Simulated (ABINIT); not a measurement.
# AlN (P6_3/mmc): a self-consistent loop beyond G0W0, cycle by cycle, part 3 of 3

Wanted: G0W0 and self-consistent gaps of AlN (P6_3/mmc), with the cost of the cycles.

ABINIT 10.8.3; LDA and many-body steps on it, plane waves. Known limits of the many-body steps: not at the basis limit; coarse k mesh.

So far. Step 10 (evGW, cycle 1): Against G0W0 in ABINIT (3×3×2 mesh, 34 bands, screening to 106.1 eV, Godby-Needs plasmon pole), the gap moves by +0.535 eV. Step 13 (evGW, cycle 2): Against the cycle before, the gap moves by +0.052 eV.

## (15) Screening, 3×3×2 mesh, 34 bands, screening to 106.1 eV

This step: RPA screening on LDA from quasiparticle energies, plane waves, norm-conserving pseudopotentials.

run.abi reads:

```
acell 3*1.0 Angstrom
rprim 
  3.312115741816 -0.000000000004 0.000000000000
  -1.656057870905 2.868376372688 0.000000000000
  0.000000000000 0.000000000000 4.187563000000
ntypat 2
znucl 13 7
natom 4
typat 1 1 2 2
xred 
  0.333333333333 0.666666666667 0.750000000000
  0.666666666667 0.333333333333 0.250000000000
  0.333333333333 0.666666666667 0.250000000000
  0.666666666667 0.333333333333 0.750000000000
pp_dirpath "pseudos"
pseudos "Al.upf, N.upf"
ecut 36
ngkpt 3 3 2
nshiftk 1
shiftk 0 0 0
kptopt 1
chksymbreak 0
istwfk *1
occopt 1
irdwfk 1
optdriver 3
nband 34
ecuteps 3.9
inclvkb 2
awtr 1
symchi 1
irdqps 1
gwcalctyp 10
nqptdm 5
qptdm 
  0.3333333333 0.0000000000 0.0000000000
  0.3333333333 0.3333333333 0.0000000000
  0.0000000000 0.0000000000 0.5000000000
  0.3333333333 0.0000000000 0.5000000000
  0.3333333333 0.3333333333 0.5000000000
indata_prefix "in"
outdata_prefix "out"
tmpdata_prefix "tmp"
```

mrgscr.stdin reads:

```
2
merged
q0_SCR
out_SCR
1
```

Launch:

```
$ OMP_NUM_THREADS=1 mpirun -n 4 abinit run.abi > log; mrgscr < mrgscr.stdin
```

Numbers of over 12 decimals in the logs are rounded to 6 here.

What it wrote:

```text
.Version 10.8.3 of ABINIT. v10.8.2 released Aug 2026.

 Symmetries : space group P6_3/m m c (#194); Bravais hP (primitive hexag.)
[... echo of the input left out ...]
== DATASET  1 ==================================================================
-   mpi_nproc: 4, omp_nthreads: 1 (-1 if OMP is not activated)

--- !DatasetInfo
iteration_state: {dtset: 1, }
dimensions: {natom: 4, nkpt: 6, mband: 34, nsppol: 1, nspinor: 1, nspden: 1, mpw: 2794, }
cutoff_energies: {ecut:  36.0, pawecutdg:  -1.0, }
[...]
q-point number  1        q = ( 0.333333, 0.000000, 0.000000) [r.l.u.]
--------------------------------------------------------------------------------
[... chi0 elements left out ...]
  Average fulfillment of the sum rule on Im[epsilon] for q-point    2 :     69.22  [%]

--------------------------------------------------------------------------------
  q-point number  2        q = ( 0.333333, 0.333333, 0.000000) [r.l.u.]
--------------------------------------------------------------------------------
[... chi0 elements left out ...]
  Average fulfillment of the sum rule on Im[epsilon] for q-point    3 :     61.88  [%]

 [... 3 further q-points ...]
```

Run time: 3.1 s. Hardware: 4 MPI ranks of Arm Neoverse V1, shared host; peak memory 0.23 GiB; 12 s of CPU time.

Numbers from this step:

- plasma frequency: 23.55 eV
- plane waves in the screening matrix: 97

This screening reads the quasiparticle levels of the cycle before.

## (16) evGW, cycle 3

This step: evGW on LDA, plane waves, norm-conserving pseudopotentials.

Changes to run.abi since step 15:

```diff
@@ -25,12 +25,10 @@
 irdwfk 1
-optdriver 3
+optdriver 4
 nband 34
-ecuteps 3.9
-inclvkb 2
-awtr 1
-symchi 1
-irdqps 1
 gwcalctyp 10
-nqptdm 5
-qptdm 
+ecutsigx 36
+symsigma 1
+nkptgw 6
+kptgw 
+  0.0000000000 0.0000000000 0.0000000000
   0.3333333333 0.0000000000 0.0000000000
@@ -40,2 +38,13 @@
   0.3333333333 0.3333333333 0.5000000000
+bdgw 
+  1 20
+  1 20
+  1 20
+  1 20
+  1 20
+  1 20
+ecuteps 3.9
+irdscr 1
+ppmodel 1
+irdqps 1
 indata_prefix "in"
```

Launch:

```
$ OMP_NUM_THREADS=1 mpirun -n 4 abinit run.abi > log
```

What it wrote:

```text
.Version 10.8.3 of ABINIT. v10.8.2 released Aug 2026.

 Symmetries : space group P6_3/m m c (#194); Bravais hP (primitive hexag.)
[... echo of the input left out ...]
== DATASET  1 ==================================================================
-   mpi_nproc: 4, omp_nthreads: 1 (-1 if OMP is not activated)

--- !DatasetInfo
iteration_state: {dtset: 1, }
dimensions: {natom: 4, nkpt: 6, mband: 34, nsppol: 1, nspinor: 1, nspden: 1, mpw: 2794, }
cutoff_energies: {ecut:  36.0, pawecutdg:  -1.0, }
[...]
.  kptgw no:  4; Maximum DeltaE = (  -0.075  -0.025) for band index:  1
.  kptgw no:  5; Maximum DeltaE = (  -0.008   0.013) for band index:  1
.  kptgw no:  6; Maximum DeltaE = (  -0.012  -0.034) for band index:  9

== END DATASET(S) ==============================================================
================================================================================

 -outvars: echo values of variables after computation  --------
           etotal      0.0000000000E+00
            nband          34
             nkpt           6
          spgroup         194
 [... the other variables as echoed above ...]

 Calculation completed.
```

Wall time 11 s (4 MPI ranks); peak memory 0.74 GiB.

This step gave:

```
quasiparticle gap on the mesh                         : 4.994 eV
gap of the density functional on the mesh             : 3.298 eV
k of the valence top                                  : 0, 0, 0
k of the conduction bottom                            : 0, 0, 0
least direct quasiparticle gap on the computed points : 4.994 eV
```

Against the cycle before, the gap moves by +0.007 eV.

## (17) Side by side

Times are wall times on 4 MPI ranks of Arm Neoverse V1, shared host, good to a factor of about two. A run's time includes the screening step that it read.

```tsv
run	mesh	bands	screening cutoff (eV)	DFT gap (eV)	gap on the mesh (eV)	direct (eV)	ε∞ used	time
G0W0	3×3×2	34	106.1	3.298	4.400	4.400	4.83	6.2 s
evGW0, cycle 1	3×3×2	34	106.1	3.298	4.636	4.636	4.83	15 s
evGW0, cycle 2	3×3×2	34	106.1	3.298	4.589	4.589	4.83	15 s
evGW0, cycle 3	3×3×2	34	106.1	3.298	4.587	4.587	4.83	15 s
evGW, cycle 1	3×3×2	34	106.1	3.298	4.935	4.935	4.18	19 s
evGW, cycle 2	3×3×2	34	106.1	3.298	4.987	4.987	4.07	17 s
evGW, cycle 3	3×3×2	34	106.1	3.298	4.994	4.994	4.06	17 s
```

## (18) Outcome

```
G0W0           : 4.400 eV
evGW0, cycle 1 : 4.636 eV
evGW0, cycle 2 : 4.589 eV
evGW0, cycle 3 : 4.587 eV
evGW, cycle 1  : 4.935 eV
evGW, cycle 2  : 4.987 eV
evGW, cycle 3  : 4.994 eV
known limits   : not at the basis limit; coarse k mesh
```

What this shows: Only the bands that the input lists are updated; the others, empty or deep, keep the functional's energies or take a rigid shift. The evGW loop starts from the last levels of evGW0, so its cycles and time come on top of those. evGW0 ends at 4.59 eV, +0.19 eV from G0W0, after 3 cycles that took 33 s beside the first screening; the last moved the gap by 0.002 eV. evGW ends at 4.99 eV, +0.59 eV from G0W0, after 3 cycles that took 53 s beside the first screening; the last moved the gap by 0.007 eV. The first cycle of evGW0 takes the full correction, without the factor Z, so it overshoots the one-shot value. Bands and cutoff are finite, so the gap is not at the basis limit. The miss can reach some tenths of an eV and take either sign; the mesh is an error of its own. The 3×3×2 mesh is coarse for this cell, which bears on the long-range parts of exchange and screening. In the updated screening the q = 0 part is built from Kohn-Sham bands under a rigid shift, the other q from the quasiparticle levels.

[Paths, hosts, dates, memory and timing lines, banners, echoed tables and standing remarks are left out of the program output.]

[Logs are printed without paths, hosts, clocks, repeated set-up lines and the standing remarks that a program may print on its own settings, such as how far it seeks lower states.]

[Runs of the session that timed out or met a known fault of the program may be left out.]

[Hosts, paths, dates, database ids (printed as entryN), source tags and the programs' standing remarks are cut or masked in the printed files.]

[G0W0 gaps are taken among the corrected bands and points alone; a level outside them can change the order at an edge.]

[Where the unnamed code stands beside ABINIT at settings called matched, ABINIT's density can come from a denser mesh and the files from another edition; pairs whose starting gaps differed by over 0.03 eV were left out, so agreement reads better than it is.]
